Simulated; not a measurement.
# V_O (site 2) (−1) in a 56-atom cell of K2MoO4 (C2/m), part 2 of 2

How does the lattice of K2MoO4 (C2/m) respond to V_O (site 2) at charge −1, and which states lie at the filling edge? The model is a cell of 56 host atoms with 1 O taken out.

Plane-wave PAW DFT, PBEsol and r2SCAN; relaxation and single points of a defect supercell at fixed charge in a uniform background.

So far: The starting structure; Relaxation, PBEsol.

**2. Relaxation, PBEsol (continued)**

Level of this step: plane-wave PAW DFT, PBEsol; relaxation of all atoms of a defect supercell at fixed charge in a uniform background.

Relaxation path:

```
step  energy less that of the first step (eV)  largest force component (eV/Å)
   1                                   0.0000                          3.8005
   2                                  -1.3865                          0.8138
   3                                  -1.5508                          0.2575
   4                                  -1.5474                          0.2568
   5                                  -1.5889                          0.0553
   6                                  -1.5911                          0.0355
   7                                  -1.5924                          0.0993
   8                                  -1.5930                          0.1034
   9                                  -1.5931                          0.0277
  10                                  -1.5935                          0.0276
  11                                  -1.5937                          0.0249
  12                                  -1.5937                          0.0127
  13                                  -1.5937                          0.0128
```

Relaxation step 4 was tried and not accepted.

The atoms that moved most (Å, from the sites as typed, ahead of the random displacement, the mean shift of all atoms taken out):

```
atom      dx      dy      dz  length
 O29  -0.156  -0.118   0.240   0.309
 O54   0.177   0.133   0.011   0.222
 O36  -0.174   0.074   0.114   0.221
Mo23   0.171   0.010  -0.003   0.171
 O47  -0.010   0.146  -0.004   0.146
  K5  -0.002  -0.098   0.020   0.100
 O37   0.027   0.023  -0.086   0.093
 O49   0.025  -0.076  -0.034   0.087
```

The largest force component ends at 0.0128 eV/Å, within the tolerance of 0.02 eV/Å. The energy fell by 1.59 eV, counted from the randomly displaced start.

The atoms nearest to the centre after the run:

```
atom  distance (Å)
Mo23         1.927
 K15         2.612
 O29         2.727
 O36         2.766
 K11         2.774
 O54         3.128
  K8         3.246
  K5         3.288
```

**3. Single point**

The relaxed structure is kept and the sampling changed to a 2×2×2 shifted mesh. This run also reports how far each state near the gap is spread, and the spin density at the nuclei.

The sampling is now a 2×2×2 shifted mesh.

qm1_M1.point/input.yaml

```yaml
crystal:
  checkpoint: "../qm1_M1.relax.run"
  host: checkpoint
total_charge: -1
basis:
  ecutwfc: 420
  xc_grid: 2
hamiltonian:
  xc: pbesol
kpoints:
  mp_grid: { grid: [2, 2, 2], shift: [0.5, 0.5, 0.5] }
magnetization:
  spin_polarized: true
  initial_magnetization: 1
  spin_locking: { lock_magnetization: hard }
scf:
  occupations: { method: fermi_dirac, width: 0.01 }
  max_iter: 60
output:
  forces: true
  eigenvalues: true
  charged_corrections:
    epsilon: [2.71, 2.75, 2.72]
    static_epsilon: [[6.43, 0.0, -0.24], [0.0, 13.84, 0.0], [-0.24, 0.0, 5.46]]
    defect_position: [0.636566, 0.724673, 0.363434]
  eigenstates: { localisation: true }
  populations: true
  efg: {}
checkpoint:
  read: "../qm1_M1.relax.run"
  write: "../qm1_M1.point.run"
  compress: false
  write_wavefunctions: false
  write_every: 100000
```

Launch:

```bash
> dft run input.yaml --threads 4 --pin off --max-ram 7536MiB --backend cpu --events-out ev --progress --plain --runs-dir out
```

Numbers of over 12 decimals in the logs are rounded to 6 here.

The program printed:

```text
[...]
crystal.checkpoint: the structure is that of <dir>, a `relax` run, at its step 13: its result, under pbesol at a charge of -1 e; 55 atoms read, 0 with a starting moment; crystal.structure_sha256 for this input is
Mo: output.efg is read without spin–orbit coupling, which moves field gradients at and beside such atoms by some per cent and up to a factor of two; PAW files take it under magnetization.noncollinear and magnetization.spin_orbit
[...]
Crystal: 55 atoms, lattice volume = 1005.578 Å³
Basis set: ecut = 420 eV, 19613 PW (Γ), exchange–correlation on 144×160×192 points (8 copies of the dense FFT grid, shifted against one another)
Bands: 277, of which v1, the nominal top of the filled ones, is band 222 counted from 1 (221 counted from 0)
Symmetry: 1 space group operations
[...]
k-points: 4 of 8 (time reversal used)
[...]
Starting moments: Σ|m| = 1 μB on 55 of 55 sites; this step starts from the density that it was given
[...]
SCF iter   1: F=—  HF=-80850.106624 eV  |F-HF|=—  |Δ(HF+E_count)|=         —  Δρ=1.67e-3 (↑1.67e-3 ↓9.39e-5)  dr2=8.20e-2  dr2_m=6.32e-3  M=1.000 μB ∫|m|=1.076 μB  β_m=0.30  ethr=2.00e-5  ⟨swp⟩=4.0  Hψ=12867  notcnv=0
[...]
spin=Collinear: Kerker preconditioning applied to the charge; magnetization (m = ρ↑ − ρ↓) channel mixes plain (no charge-response kernel on spin).
SCF iter   2: F=—  HF=-80850.106941 eV  |F-HF|=—  |Δ(HF+E_count)|=   3.18e-4  Δρ=2.06e-3 (↑2.06e-3 ↓1.86e-4)  dr2=1.03e-1  dr2_m=9.33e-3  M=1.000 μB ∫|m|=1.079 μB  β_m=0.19  ethr=1.85e-5  ⟨swp⟩=2.0  Hψ=2815  notcnv=0
[...]
SCF iter  17: F=-80850.104349 eV  HF=-80850.104349 eV  |F-HF|=1.28e-9  |Δ(HF+E_count)|=  1.31e-10  Δρ=2.77e-7 (↑2.77e-7 ↓5.32e-8)  dr2=1.60e-9  dr2_m=1.76e-10  M=1.000 μB ∫|m|=1.072 μB  ethr=2.28e-12  ⟨swp⟩=1.5  Hψ=3012  notcnv=0
SCF 1 converged in 17 iterations: F = -80850.104349 eV  dr2 = 1.60e-9
[...]
SCF converged after 17 iterations
Stability checked in part: among states of this total moment the steps that led to this state did not find it unstable. No probe was made; neither looks for a lower state of another moment (fixed_total_moment; see scf.lower_state_search)
Magnetization: 1.0000 μB (222.0000 up, 221.0000 down)
Absolute magnetization: 1.0769 μB (∫|ρ↑−ρ↓|, with the PAW one-centre terms)
[...]
Per-site moments (μB) at R_I (Å): [(0.000581783, 1.118132), (0.000768313, 1.105141), (0.00131412, 1.070119), [... 52 left out ...]
Free energy (F): -80850.104349 eV
[...]
Internal energy: -80850.098755 eV  (E = F + TS)
E sigma→0 (E₀):  -80850.101552 eV
Entropy (-TS):   -0.005594 eV (-0.102 meV/atom)
Fermi energy:    7.829776 (↑ 7.829898, ↓ 7.145343) eV
[...]
--- Forces (eV/Å), atoms counted from 1 ---
  atom   1  K     -0.00873401     0.00520610    -0.00209032
  atom   2  K     -0.00360533    -0.00198319     0.00008694
  [... 2 atoms left out ...]
  atom   5  K      0.00320762     0.00796069    -0.00493594
  [... 2 atoms left out ...]
  atom   8  K      0.00027101    -0.00548781    -0.00013961
  [... 2 atoms left out ...]
  atom  11  K      0.01028979     0.00284281    -0.00921978
  [... 3 atoms left out ...]
  atom  15  K     -0.01177657     0.00697746    -0.01978701
  [... 7 atoms left out ...]
  atom  23  Mo    -0.03146294    -0.02060542     0.01865589
  [... 5 atoms left out ...]
  atom  29  O      0.00108814    -0.01323624     0.00244181
  [... 6 atoms left out ...]
  atom  36  O      0.01573258     0.02035613    -0.00473900
  [... 11 atoms left out ...]
  atom  48  O     -0.00833698     0.00489085     0.02686640
  [... 2 atoms left out ...]
  atom  51  O     -0.01512804     0.00137670     0.00185224
  [... 2 atoms left out ...]
  atom  54  O      0.02587570     0.01149717     0.00711497
  [... 1 atom left out ...]
  max |Σ_I F_I| component: 1.33e-5 eV/Å
--- PAW observables at the nuclei: V_zz in 10²¹ V/m², potentials from the cell's mean, atoms counted from 1 ---
  [... 8 lines on atoms farther from the defect left out ...]
  atom   5  K  V_zz =    +1.530143   η = 0.4822   by run symmetry: allowed
            electrostatic potential = -2065.205866 V   contact ρ = 34665.459849 e/Å³   contact ρ_s (e/Å³): all electrons +0.019795, valence +0.019931
  [... 4 lines on atoms farther from the defect left out ...]
  atom   8  K  V_zz =    +1.530790   η = 0.5299   by run symmetry: allowed
[...]
atom  11  K  V_zz =    -1.799215   η = 0.1392   by run symmetry: allowed
[...]
atom  15  K  V_zz =    -1.394555   η = 0.6451   by run symmetry: allowed
[...]
atom  23  Mo V_zz =   +14.069609   η = 0.0246   by run symmetry: allowed
[...]
atom  29  O  V_zz =    +4.603380   η = 0.1333   by run symmetry: allowed
[...]
atom  36  O  V_zz =    +3.692459   η = 0.3192   by run symmetry: allowed
[...]
atom  48  O  V_zz =    +1.094289   η = 0.9211   by run symmetry: allowed
[...]
atom  51  O  V_zz =    +1.095667   η = 0.8460   by run symmetry: allowed
[...]
atom  54  O  V_zz =    +2.180301   η = 0.4538   by run symmetry: allowed
[...]
--- Charged-cell corrections in eV (Makov–Payne, q = -1.000 e, ε = [2.710, 2.750, 2.720] of the electrons, [[6.430, 0.000, -0.240], [0.000, 13.840, 0.000], [-0.240, 0.000, 5.460]] with the ions) ---
[...]
F Makov-Payne    = n/a  (the rows are of the electrons' constant alone; dft place-levels tells what screens the charge)
[...]
--- Band table (eV; the first three rows and the last of 8) ---
[...]
[... further k-points left out ...]
--- Löwdin populations: 55 sites ---
  site symbol       q [e]    m [muB]
     0      K      8.1977     0.0032
     1      K      8.1959     0.0030
  [... 2 atoms left out ...]
     4      K      8.2228     0.0009
  [... 2 atoms left out ...]
     7      K      8.2265     0.0003
  [... 2 atoms left out ...]
    10      K      8.2210     0.0076
  [... 3 atoms left out ...]
    14      K      8.2671    -0.0004
  [... 7 atoms left out ...]
    22     Mo     13.2209     0.3207
  [... 5 atoms left out ...]
    28      O      6.7272    -0.0056
  [... 6 atoms left out ...]
    35      O      6.7370     0.0222
  [... 11 atoms left out ...]
    47      O      6.7270     0.0039
  [... 2 atoms left out ...]
    50      O      6.7276     0.0038
  [... 2 atoms left out ...]
    53      O      6.7562     0.0601
  [... 1 atom left out ...]
  spilling = 0.006111 (of n_electrons = 443.000000)
```

Run time: 4.1 min. Hardware: 4 threads of Arm Neoverse V1, shared host; peak memory 5.4 GiB.

Under PBEsol at a 2×2×2 shifted mesh the largest force component on this structure is 0.05 eV/Å.

From eigenstates.tsv, first k-point; energies on the run's zero. The participation number counts the atoms that a state is spread over, of 55; bands count from 0.

```
spin  band  energy (eV)  occupation  participation  largest share on  share
down   215        3.272        1.00           15.1               O52   0.12
down   216        3.304        1.00           18.3               O30   0.08
down   217        3.331        1.00            7.7               O29   0.24
down   218        3.416        1.00            5.3               O29   0.29
down   219        3.561        1.00            3.9               O54   0.41
down   220        6.396        1.00            2.5              Mo23   0.62
down   221        7.895        0.00           19.8              Mo19   0.11
down   222        8.004        0.00           18.7              Mo24   0.13
down   223        8.018        0.00           16.2              Mo22   0.16
down   224        8.027        0.00           18.6              Mo24   0.12
down   225        8.059        0.00           16.5              Mo20   0.15
  up   216        3.300        1.00           19.0               O30   0.08
  up   217        3.318        1.00            9.1               O29   0.21
  up   218        3.397        1.00            5.7               O29   0.28
  up   219        3.543        1.00            4.1               O54   0.39
  up   220        6.278        1.00            2.5              Mo23   0.63
  up   221        7.802        0.94           19.3              Mo23   0.13
  up   222        7.843        0.22            5.5              Mo23   0.39
  up   223        7.948        0.00           11.5              Mo21   0.19
  up   224        7.969        0.00           18.0              Mo20   0.14
  up   225        7.982        0.00           16.4              Mo19   0.16
  up   226        7.995        0.00           14.4              Mo17   0.20
```

Löwdin populations of the atoms near the centre, and their excess over far atoms of the same element, which can also hold differences between inequivalent host sites (the log counts sites from 0):

```
atom  distance from the centre (Å)  electrons  excess
Mo23                          1.93     13.221   0.737
 K15                          2.61      8.267   0.071
 O29                          2.73      6.727   0.009
 O36                          2.77      6.737   0.019
 K11                          2.77      8.221   0.025
 O54                          3.13      6.756   0.039
  K8                          3.25      8.226   0.030
  K5                          3.29      8.223   0.027
```

The largest moments in the atoms' spheres: Mo23 0.15, O54 0.04, Mo19 0.04, Mo24 0.04, Mo21 0.04, Mo17 0.03 μB.

Isotropic hyperfine couplings from the contact spin densities (Fermi contact term with core polarisation, no dipolar part), the largest:

```
atom  isotope  distance from the centre (Å)  contact spin density (e/Å³)  A (MHz)
Mo23     95Mo                          1.93                       -0.237     10.3
Mo19     95Mo                          5.32                       -0.140      6.1
Mo24     95Mo                          5.62                       -0.134      5.8
Mo21     95Mo                          5.59                       -0.126      5.5
Mo22     95Mo                          6.06                       -0.107      4.6
Mo17     95Mo                          4.39                       -0.101      4.4
Mo20     95Mo                          4.41                      -0.0942      4.1
  K6      39K                          5.66                        0.112      3.5
 K11      39K                          2.77                       0.0921      2.9
Mo18     95Mo                          4.19                      -0.0522      2.3
```

**4. Single point on the relaxed structure, r2SCAN**

r2SCAN on the same structure is run to see how far the result rests on the functional, though not on the errors that semilocal functionals share; the sampling changes too, to one point at (¼, ¼, ¼), so differences hold both changes. This run also reports how far each state near the gap is spread, and the spin density at the nuclei.

The sampling is now one point at (¼, ¼, ¼).

qm1_M1.r2scan/input.yaml, as its differences from qm1_M1.point/input.yaml of step 3:

```diff
@@ -5,8 +5,8 @@
 basis:
-  ecutwfc: 420
+  ecutwfc: 500
   xc_grid: 2
 hamiltonian:
-  xc: pbesol
+  xc: r2scan
 kpoints:
-  mp_grid: { grid: [2, 2, 2], shift: [0.5, 0.5, 0.5] }
+  mp_grid: { grid: [1, 1, 1], shift: [0.25, 0.25, 0.25] }
 magnetization:
@@ -29,4 +29,3 @@
 checkpoint:
-  read: "../qm1_M1.relax.run"
-  write: "../qm1_M1.point.run"
+  write: "../qm1_M1.r2scan.run"
   compress: false
```

The program printed:

```text
[...]
Warning: This run holds its total moment fixed (magnetization.spin_locking.lock_magnetization: hard) and mixes its density by anderson or broyden (scf.mixing.algorithm, typed or taken by auto). [...]
[...]
Crystal: 55 atoms, lattice volume = 1005.578 Å³
Basis set: ecut = 500 eV, 25525 PW (Γ), exchange–correlation on 144×180×200 points (8 copies of the dense FFT grid, shifted against one another)
Bands: 277, of which v1, the nominal top of the filled ones, is band 222 counted from 1 (221 counted from 0)
Symmetry: 1 space group operations
[...]
k-points: 1
[...]
Starting moments: Σ|m| = 1 μB on 1 of 55 sites
[...]
atom  54  O  V_zz =    +2.020874   η = 0.5590   by run symmetry: allowed
[...]
--- Band table (eV) ---
[...]
--- Löwdin populations: 55 sites ---
  site symbol       q [e]    m [muB]
     0      K      8.1853     0.0029
     1      K      8.1839     0.0029
[...]
4      K      8.2111     0.0011
[...]
7      K      8.2137     0.0003
[...]
10      K      8.1982     0.0027
[...]
14      K      8.2446    -0.0003
[...]
22     Mo     13.1461     0.3585
[...]
28      O      6.7768    -0.0105
  [... 6 atoms left out ...]
    35      O      6.7877     0.0153
  [... 11 atoms left out ...]
    47      O      6.7653     0.0004
  [... 2 atoms left out ...]
    50      O      6.7648     0.0018
  [... 2 atoms left out ...]
    53      O      6.8061     0.0506
  [... 1 atom left out ...]
  spilling = 0.005880 (of n_electrons = 443.000000)
[key lines of the parts left out:]
SCF converged after 29 iterations
Magnetization: 1.0000 μB (222.0000 up, 221.0000 down)
Free energy (F): -82080.686886 eV
Fermi energy:    7.863252 (↑ 7.863252, ↓ 7.170528) eV
```

Elapsed: 4.3 min, on 4 threads; peak memory 4.1 GiB; 17 min of CPU time.

Under r2SCAN at one point at (¼, ¼, ¼) the largest force component on this structure is 0.18 eV/Å, so it isn't at rest in these settings.

The largest moments in the atoms' spheres: Mo23 0.17, Mo19 0.05, Mo24 0.04, O54 0.04, Mo21 0.04, Mo17 0.04 μB.

Isotropic hyperfine couplings from the contact spin densities (Fermi contact term with core polarisation, no dipolar part), the largest:

```
atom  isotope  distance from the centre (Å)  contact spin density (e/Å³)  A (MHz)
Mo23     95Mo                          1.93                       -0.546     23.7
Mo19     95Mo                          5.32                       -0.330     14.3
Mo24     95Mo                          5.62                       -0.310     13.5
Mo21     95Mo                          5.59                       -0.280     12.1
Mo17     95Mo                          4.39                       -0.268     11.6
```

From the caveats of place-levels on the PBEsol run of this state at a 2×2×2 shifted mesh, each cut to its opening words:

- charge −1 (1 μB): it parts from the run at its places by a charge that spreads by about 2.5 Å along one vector (1.6 Å or more is wide), by its potential at epsilon [2.71, 2.75, [...]
- charge −1 (1 μB): a band-filling correction moves a carrier to the host's band edge, which changes its energy by -0.167 eV
- charge −1 (1 μB): its displacements don't fall off away from the defect: farther atoms stand 0.05 Å off the host's places

**5. Summary of results**

- charge: −1
- total moment: 1.00 μB, locked in the input
- energy gained in the first finished relaxation of this state as set up: 1.59 eV, from the randomly displaced start
- largest displacement from the ideal sites (PBEsol): 0.31 Å
- atoms nearest to the centre (PBEsol): Mo 1.93, K 2.61, O 2.73, O 2.77, K 2.77, O 3.13 Å
- states at the filling edge (PBEsol, 2×2×2 shifted mesh): filled in part
- states at the filling edge (r2SCAN, one point at (¼, ¼, ¼)): filled in part

At charge −1 the cell relaxes by 1.59 eV from its start (a figure that depends in part on that start) in its first finished relaxation; after the last one (PBEsol) atoms stand up to 0.31 Å from the ideal sites. place-levels (PBEsol) holds charge −1 at 1 μB, and puts (0/−1) at 4.33 eV (with band filling) above the valence top, with a gap of 4.33 eV. The energy fell by 1.594 eV from the randomly displaced start; against the sites as typed, O29 ends farthest off, by 0.31 Å, once the mean shift is taken out. Against a neutral run at the same places, place-levels reads the difference in charge as wide (2.46 Å where it is widest against the cell, wide from 1.62 Å); the carrier so read can be that of either run. Under PBEsol at a 2×2×2 shifted mesh, some levels at the filling edge are filled in part, under a smearing of 0.01 eV. Under PBEsol at a 2×2×2 shifted mesh, the place-levels run that reads this state adds a band-filling term of -0.17 eV, which it does where it finds carriers beyond a band edge of the host. Under PBEsol the spin or a carrier reads as spread out; as far as it is, those hyperfine couplings shrink as the cell grows and aren't those of a centre alone. Under r2SCAN at one point at (¼, ¼, ¼), some levels at the filling edge are filled in part, under a smearing of 0.01 eV. Under r2SCAN at one point at (¼, ¼, ¼), the place-levels run that reads this state adds a band-filling term of -0.11 eV, which it does where it finds carriers beyond a band edge of the host. Keep in mind (PBEsol results): PBEsol makes the gap too small and tends to spread out bound carriers.

[Logs are printed without paths, hosts, clocks, repeated set-up lines and the standing remarks that a program may print on its own settings, such as how far it seeks lower states.]

[Hosts, paths, dates, database ids (printed as entryN), source tags and the programs' standing remarks are cut or masked in the printed files.]

[A defect's name tells the site on which it was built; relaxed atoms can leave that site.]

[For some hosts the program warned that the k-mesh of the response run may be too coarse for force constants and the static dielectric constant; such warnings are not shown here.]
